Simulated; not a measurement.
## Sc_Mg in MgSc2S4 (Fd-3m): charge-transition levels and formation energies

Charge states of Sc_Mg in MgSc2S4 (Fd-3m), set against the band edges. Model: a cell of 56 host atoms with 1 Mg taken out and 1 Sc put in.

Main program and level: unnamed code; place-levels on PBEsol runs: charge-transition levels and formation energies with image-charge correction and potential alignment at the atomic sites.

## Step 1: Set-up

The cell holds 56 atoms: 7 Mg, 17 Sc and 32 S. Its edges and angles: a = 10.581 Å, b = 10.581 Å, c = 10.581 Å, α = 90.0°, β = 90.0°, γ = 90.0°. It derives from MgSc2S4 (space group Fd-3m). Nearest the centre at fractional (0.250, 0.750, 0.750): Sc6 at 0.00 Å, S26 at 2.44 Å, S42 at 2.44 Å, S38 at 2.44 Å, S54 at 2.44 Å, Sc24 at 4.39 Å, Sc13 at 4.39 Å, Sc12 at 4.39 Å.

Known beforehand: the electronic dielectric constant, 6.61, and the static one, 15.67, from a response run on this crystal (DFPT, PBEsol) at that run's own cell.

The cell's shortest repeat is 10.6 Å.

## Step 2: The runs of each charge state

Levels follow from differences of total energies between charge states, each relaxed by itself.

Each atom starts 0.05 Å or so off its site in a random direction: a symmetric start keeps its symmetry, and would miss off-centre moves and Jahn–Teller distortions. Forces are taken at one point at (¼, ¼, ¼). The cell holds 1 electron fewer than the neutral one, with a uniform background that keeps it neutral on the whole.

The sampling was tested on the host first: at the k-points planned (1x1x1 shifted 0.25 0.25 0.25) its energy lies 0.000 eV an atom from the dense-mesh value, under the bound of 0.02 eV set for this test; that bounds the host's error, not the defect's.

One of the inputs; charge, spin and start change from state to state.

Contents of qp1.relax/input.yaml:

```yaml
crystal:
  lattice:
    - [10.58071308, 0.0, 0.0]
    - [0.0, 10.58071308, 0.0]
    - [0.0, 0.0, 10.58071308]
  atoms:
    - { symbol: Mg, position: [0.0, 0.0, 0.0] }
    - { symbol: Mg, position: [0.0, 0.5, 0.5] }
[... 3 atom lines left out ...]
    - { symbol: Sc, position: [0.25, 0.75, 0.75] }
[... 2 atom lines left out ...]
    - { symbol: Sc, position: [0.125, 0.125, 0.625] }
    - { symbol: Sc, position: [0.125, 0.625, 0.125] }
[... 1 atom line left out ...]
    - { symbol: Sc, position: [0.625, 0.625, 0.625] }
    - { symbol: Sc, position: [0.375, 0.375, 0.625] }
    - { symbol: Sc, position: [0.375, 0.875, 0.125] }
[... 1 atom line left out ...]
    - { symbol: Sc, position: [0.875, 0.875, 0.625] }
    - { symbol: Sc, position: [0.375, 0.125, 0.875] }
    - { symbol: Sc, position: [0.375, 0.625, 0.375] }
[... 1 atom line left out ...]
    - { symbol: Sc, position: [0.875, 0.625, 0.875] }
    - { symbol: Sc, position: [0.125, 0.375, 0.875] }
    - { symbol: Sc, position: [0.125, 0.875, 0.375] }
[... 1 atom line left out ...]
    - { symbol: Sc, position: [0.625, 0.875, 0.875] }
[... 1 atom line left out ...]
    - { symbol: S, position: [0.38308278, 0.61691722, 0.61691722] }
[... 11 atom lines left out ...]
    - { symbol: S, position: [0.11691722, 0.61691722, 0.88308278] }
[... 3 atom lines left out ...]
    - { symbol: S, position: [0.38308278, 0.88308278, 0.88308278] }
[... 2 atom lines left out ...]
    - { symbol: S, position: [0.13308278, 0.36691722, 0.63308278] }
[... 4 atom lines left out ...]
    - { symbol: S, position: [0.13308278, 0.63308278, 0.36691722] }
[... 1 atom line left out ...]
    - { symbol: S, position: [0.63308278, 0.63308278, 0.86691722] }
[... 1 atom line left out ...]
    - { symbol: S, position: [0.11691722, 0.88308278, 0.61691722] }
[... 1 atom line left out ...]
    - { symbol: S, position: [0.61691722, 0.88308278, 0.11691722] }
  host:
    repeats: [1, 1, 1]
    atoms:
      - { symbol: Mg, position: [0.0, 0.0, 0.0] }
      - { symbol: Mg, position: [0.0, 0.5, 0.5] }
      # ... 54 more atoms of the perfect host
total_charge: 1
basis:
  ecutwfc: 420
  xc_grid: 2
hamiltonian:
  xc: pbesol
kpoints:
  mp_grid: { grid: [1, 1, 1], shift: [0.25, 0.25, 0.25] }
scf:
  occupations: { method: fixed }
  max_iter: 60
output:
  forces: true
  charged_corrections:
    epsilon: 6.61
    static_epsilon: 15.67
    defect_position: [0.25, 0.75, 0.75]
relax:
  f_tol: 0.02
  max_steps: 80
  random_displacement: { amplitude: 0.05, seed: 1593 }
checkpoint:
  write: "../qp1.relax.run"
  compress: false
  write_wavefunctions: true
  write_every: 100000
```

On the command line:

```sh
> dft run input.yaml --threads 4 --pin off --max-ram 7536MiB --backend cpu --events-out ev --progress --plain --runs-dir out
```

Defect states can disperse in a cell of this size, so the energy is taken again at a 2×2×2 shifted mesh, on the relaxed structure.

The run of this state that the levels use, under PBEsol:

Contents of qp1.point/input.yaml:

```yaml
crystal:
  checkpoint: "../qp1.relax.run"
  host: checkpoint
total_charge: 1
basis:
  ecutwfc: 420
  xc_grid: 2
hamiltonian:
  xc: pbesol
kpoints:
  mp_grid: { grid: [2, 2, 2], shift: [0.5, 0.5, 0.5] }
scf:
  occupations: { method: fermi_dirac, width: 0.01 }
  max_iter: 60
output:
  forces: true
  eigenvalues: true
  charged_corrections:
    epsilon: 6.61
    static_epsilon: 15.67
    defect_position: [0.25, 0.75, 0.75]
  eigenstates: { localisation: true }
  populations: true
  band_densities: [{ bands: [v1, v1] }, { bands: [c1, c1] }]
  write_density: true
  write_potential: true
  volumetric_format: npy
checkpoint:
  read: "../qp1.relax.run"
  write: "../qp1.point.run"
  compress: false
  write_wavefunctions: false
  write_every: 100000
```

Relaxations under PBEsol at one point at (¼, ¼, ¼); times on 4 threads of Arm Neoverse V2, shared host:

```csv
charge,moment (μB),occupations,outcome,steps,largest displacement against the far atoms (Å),time
0,1,fixed,converged,5,0.05,2.2 min
+1,0,fixed,converged,5,0.04,58 s
```

Single points under PBEsol at a 2×2×2 shifted mesh; times on 4 threads of Arm Neoverse V2, shared host:

```csv
charge,moment (μB),occupations,outcome,time
0,1,fermi-dirac,converged,3.4 min
+1,0,fermi-dirac,converged,87 s
```

Distances (Å) from Sc6 to the nearest atoms after relaxation with PBEsol:

```csv
charge,moment (μB),1.,2.,3.,4.,5.,6.
0,1,S 2.43,S 2.43,S 2.43,S 2.43,S 4.37,S 4.37
+1,0,S 2.43,S 2.43,S 2.43,S 2.43,S 4.39,S 4.39
```

## Step 3: Placing the levels, PBEsol

A charged cell interacts with its images and the background, and its potential has another zero than the host's. place-levels removes the first by a point-charge model, screened by the static dielectric constant since the ions have relaxed around the charge, and the second by comparing potentials at atoms far from the defect.

The host is a run of the defect-free crystal in the same cutoffs, grids and k-points, so that basis and sampling errors cancel in part in the differences. Its band edges come from a run of the primitive cell that searches the zone for them. Chemical potentials are energies per atom of Mg (hcp) and Sc (hcp), run with the same functional and cutoff.

Contents of levels.point.yaml:

```yaml
host:
  run: host.point.run
  levels_from: { run: edges.point.run }
states: [q0_M1.point.run, qp1.point.run]
geometry_from:
  q0_M1.point.run: q0_M1.relax.run
  qp1.point.run: qp1.relax.run
  host.point.run: host.relax.run
chemical_potentials:
  Mg:
    energy: -1912.053531
    dataset: "<sha256 of the dataset>"
  Sc:
    energy: -2111.368618
    dataset: <sha256 of the dataset>
epsilon: 6.61
static_epsilon: 15.67
vertical:
  - { from: qp1.point.run, to: qp1.point_neutral.run }
```

On the command line:

```sh
> dft place-levels levels.point.yaml -- --threads 4 --pin off --max-ram 7536MiB
```

Numbers of over 12 decimals in the logs are rounded to 6 here.

Output:

```text
[... repeated set-up lines and file paths are left out, and long positions are rounded to six places ...]
(+1/0) 1.472 eV above the valence edge (+1.738 eV without the band-filling correction), in the conduction band
formation energy of charge +1: -1.968 eV with the Fermi level at the valence edge
formation energy of charge 0: -0.495 eV with the Fermi level at the valence edge
vertical +1 to 0: no energy, since no alignment is typed
  the change from vertical[0].from (qp1.point.run) to vertical[0].to (qp1.point_neutral.run): by its potential at epsilon 6.61 it stands at 0.258 0.757 0.756, with an rms radius of about 7.4 Å (4.3 4.3 4.3 Å across the planes of the cell's vectors); [...]
  edges by pbesol of host.levels_from (edges.point.run), its mesh sampled to repeats of 37.41 Å (the valence edge +0.133 eV and the conduction edge -0.382 eV from those of the host's own run), gap 1.464 eV; the host is sampled to repeats of 29.93 Å
  the defect's cells are sampled to repeats of 29.93 Å, like sampling
  charge +1: -77704.3401 eV with its correction of +0.216 eV, at epsilon 15.67, aligned at sites: +0.0928 eV, mean over 23 atomic sites at or beyond 5.29 Å from the defect at [0.2500, 0.7500, 0.7500], with +0.000000 for the charge's moments and without [...]
  charge 0: +0.000 eV for its dipole among its images, +0.001 omitted
  states[0] (q0_M1.point.run): levels filled in part (TS 0.005 eV): its energy is of no whole electron's
  of states[1] (qp1.point.run): it parts from the run at its places by a charge that spreads by about 4.3 Å along one vector (1.8 Å or more is wide), by its potential at epsilon 6.61, taken for that of held ions (one typed too small widens it), where the cell [...]
  of states[0] (q0_M1.point.run): a band-filling correction moves a carrier to the host's band edge, which changes its energy by -0.266 eV
  of vertical[0].from (qp1.point.run): it parts from the run at its places by a charge that spreads by about 4.3 Å along one vector (1.8 Å or more is wide), by its potential at epsilon 6.61, taken for that of held ions (one typed too small widens it), where [...]
  vertical[0].to (qp1.point_neutral.run): levels filled in part (TS 0.005 eV): its energy is of no whole electron's
```

Elapsed: 0.2 s, on 4 threads of Arm Neoverse V2, shared host.

Under PBEsol the gap is 1.46 eV, (+1/0) 1.47 (outside the gap) (with band filling) eV.

Levels between the charges placed, in eV above the valence top:

```csv
,gap (eV),(+1/0)
PBEsol,1.46,1.47
```

Corrections by state:

```csv
charge,moment (μB),image terms and alignment (eV),band filling (eV),ε used,"over the lowest of its charge, as the program ranks them, band filling apart (eV)"
+1,0.0,0.216,-,15.67,0.000
0,1.0,0.000,-0.266,-,0.000
```

The charged structures listed were also run neutral, and place-levels reads from each pair, by the potential or the spins, how wide the charge is by which they differ; that can be the carrier of either run.

```csv
charge,rms radius (Å),spread where it is widest against the cell (Å),wide from (Å),reading
+1,7.4,4.26,1.83,wide
```

The neutral runs of these pairs need not share the spin of the lowest neutral state, and very wide values only mean spread over the cell.

From the program's caveats on the states, each cut to its opening words:

- charge +1: it parts from the run at its places by a charge that spreads by about 4.3 Å along one vector (1.8 Å or more is wide), by its potential at epsilon 6.61, taken [...]
- charge 0 (1 μB): a band-filling correction moves a carrier to the host's band edge, which changes its energy by -0.266 eV

Formation energies (eV), elemental references (Δμ(Mg) = 0.00 eV, Δμ(Sc) = 0.00 eV):

```csv
charge,Fermi level at the valence top,at the conduction bottom
+1,-1.97,-0.50
0,-0.50,-0.50
```

## Step 4: The same at the relaxations' own k-points

The relaxations' own energies give the levels at their sampling, for comparison.

Contents of levels.relax_mesh.yaml:

```yaml
host:
  run: host.relax.run
  levels_from: { run: edges.relax.run }
states: [q0_M1.relax.run, qp1.relax.run]
chemical_potentials:
  Mg:
    energy: -1912.053531
    dataset: "<sha256 of the dataset>"
  Sc:
    energy: -2111.368618
    dataset: <sha256 of the dataset>
```

On the command line:

```sh
> dft place-levels levels.relax_mesh.yaml -- --threads 4 --pin off --max-ram 7536MiB
```

Output:

```text
[...]
formation energy of charge +1: -1.969 eV with the Fermi level at the valence edge
formation energy of charge 0: -0.496 eV with the Fermi level at the valence edge
  edges by pbesol of host.levels_from (edges.relax.run), its mesh sampled to repeats of 37.41 Å (the valence edge +0.132 eV and the conduction edge -0.382 eV from those of the host's own run), gap 1.464 eV; the host is sampled to repeats of 14.96 Å
[... the lines on each state left out ...]
```

Elapsed: 0.09 s, on 4 threads.

Levels between neighbouring charges, in eV above the valence top:

```csv
,gap (eV),(+1/0)
"one point at (¼, ¼, ¼)",1.46,1.47
a 2×2×2 shifted mesh,1.46,1.47
```

Going from one point at (¼, ¼, ¼) to a 2×2×2 shifted mesh moves formation energies against the elements by up to 0.00 eV; band-filling terms, which differ between samplings, are in these energies.

## Step 5: Placing the levels, LDA

LDA on the same structure is run to see how far the result rests on the functional, though not on the errors that semilocal functionals share; the sampling changes too, to one point at (¼, ¼, ¼), so differences hold both changes.

qp1.lda/input.yaml, as its differences from qp1.point/input.yaml of step 2:

```diff
@@ -8,5 +8,5 @@
 hamiltonian:
-  xc: pbesol
+  xc: lda
 kpoints:
-  mp_grid: { grid: [2, 2, 2], shift: [0.5, 0.5, 0.5] }
+  mp_grid: { grid: [1, 1, 1], shift: [0.25, 0.25, 0.25] }
 scf:
@@ -28,4 +28,3 @@
 checkpoint:
-  read: "../qp1.relax.run"
-  write: "../qp1.point.run"
+  write: "../qp1.lda.run"
   compress: false
```

The job ended after 23 s (4 threads; peak memory 2 GiB).

Contents of levels.lda.yaml:

```yaml
host:
  run: host.lda.run
  levels_from: { run: edges.lda.run }
states: [q0_M1.lda.run, qp1.lda.run]
geometry_from:
  q0_M1.lda.run: q0_M1.relax.run
  qp1.lda.run: qp1.relax.run
  host.lda.run: host.relax.run
chemical_potentials:
  Mg:
    energy: -1901.605549
    dataset: "<sha256 of the dataset>"
  Sc:
    energy: -2089.014306
    dataset: <sha256 of the dataset>
```

On the command line:

```sh
> dft place-levels levels.lda.yaml -- --threads 4 --pin off --max-ram 7536MiB
```

Output:

```text
[...]
formation energy of charge +1: -1.939 eV with the Fermi level at the valence edge
formation energy of charge 0: -0.564 eV with the Fermi level at the valence edge
  edges by lda of host.levels_from (edges.lda.run), its mesh sampled to repeats of 37.41 Å (the valence edge +0.135 eV and the conduction edge -0.388 eV from those of the host's own run), gap 1.364 eV; the host is sampled to repeats of 14.96 Å
[... the lines on each state left out ...]
```

Elapsed: 0.14 s, on 4 threads.

Under LDA the gap is 1.36 eV, (+1/0) 1.37 (outside the gap) (with band filling) eV.

## Step 6: Another choice

The levels are placed again with one choice changed, to see how much they rest on it.

levels.try0.yaml is levels.point.yaml with these lines changed:

```diff
-epsilon: 6.61
-static_epsilon: 15.67
+epsilon: 1.0001
+static_epsilon: 1.0001
```

On the command line:

```sh
> dft place-levels levels.try0.yaml -- --threads 4 --pin off --max-ram 7536MiB
```

Output:

```text
(+1/0) 0.644 eV above the valence edge, 0.819 eV under the conduction edge
formation energy of charge +1: -0.874 eV with the Fermi level at the valence edge
formation energy of charge 0: -0.230 eV with the Fermi level at the valence edge
vertical +1 to 0: no energy, since no alignment is typed
[...]
[... the lines on each state left out ...]
```

The job ended after 0.19 s (4 threads of Arm Neoverse V2, shared host).

The change: no screening of the image charge.

Levels in eV above the valence top; the changed ones are not the defect's:

```csv
,gap (eV),(+1/0)
changed,1.46,0.64
as set up,1.46,1.47
```

The largest shift is 0.83 eV, band-filling terms included.

## Step 7: Cost and result

Levels between neighbouring charges, in eV above each run's own valence top:

```csv
,gap (eV),(+1/0),CPU time a state at this stage (restarts are quicker than cold starts)
"PBEsol, 2×2×2 shifted mesh",1.46,1.47,9.2 min
"LDA on PBEsol structures, (¼, ¼, ¼)",1.36,1.37,2.8 min
```

## Step 8: What came out

| Quantity | Value |
| --- | --- |
| gap of the host | 1.46 eV (PBEsol) |
| level (plus 1/0) | 1.47 eV above the valence top, past the conduction bottom (1.74 eV above the valence top without the band-filling term) |
| lowest of the charges placed, just above the valence top (0.02 eV) | +1 |
| lowest of the charges placed, just below the conduction bottom (0.02 eV) | +1 |
| lowest formation energy at mid-gap of the charges run, elemental references | -1.24 eV |

Of the charges placed (0 and +1), +1 is the lowest from 0.02 eV above the valence top to 0.02 eV below the conduction bottom, a gap of 1.46 eV. Charges above +1 and below 0 were not placed, so these runs say nothing of levels that involve them. States placed: +1 at 0 μB; 0 at 1 μB. Other spin states or structures, where not listed, weren't placed. The program finds carriers beyond a band edge of the host and adds a band-filling term at charge 0 (-0.27 eV); steps to such a charge show no bound level, and a defect level inside a band would be read the same way. The lowest formation energy (elemental references) is negative across the gap, so the defect would form by itself: these chemical potentials lie beyond what competing compounds allow, or the host is unstable against it. Going from one point at (¼, ¼, ¼) to a 2×2×2 shifted mesh moves formation energies against the elements by up to 0.00 eV; band-filling terms, which differ between samplings, are in these energies. Keep in mind: PBEsol makes the gap too small and tends to spread out bound carriers.

[Logs are printed without paths, hosts, clocks, repeated set-up lines and the standing remarks that a program may print on its own settings, such as how far it seeks lower states.]

[Hosts, paths, dates, database ids (printed as entryN), source tags and the programs' standing remarks are cut or masked in the printed files.]

[Where a table of states has a column of steps, it counts the stored structures, which are thinned; the runs took as many ionic steps or more.]

[A defect's name tells the site on which it was built; relaxed atoms can leave that site.]

[For some hosts the program warned that the k-mesh of the response run may be too coarse for force constants and the static dielectric constant; such warnings are not shown here.]
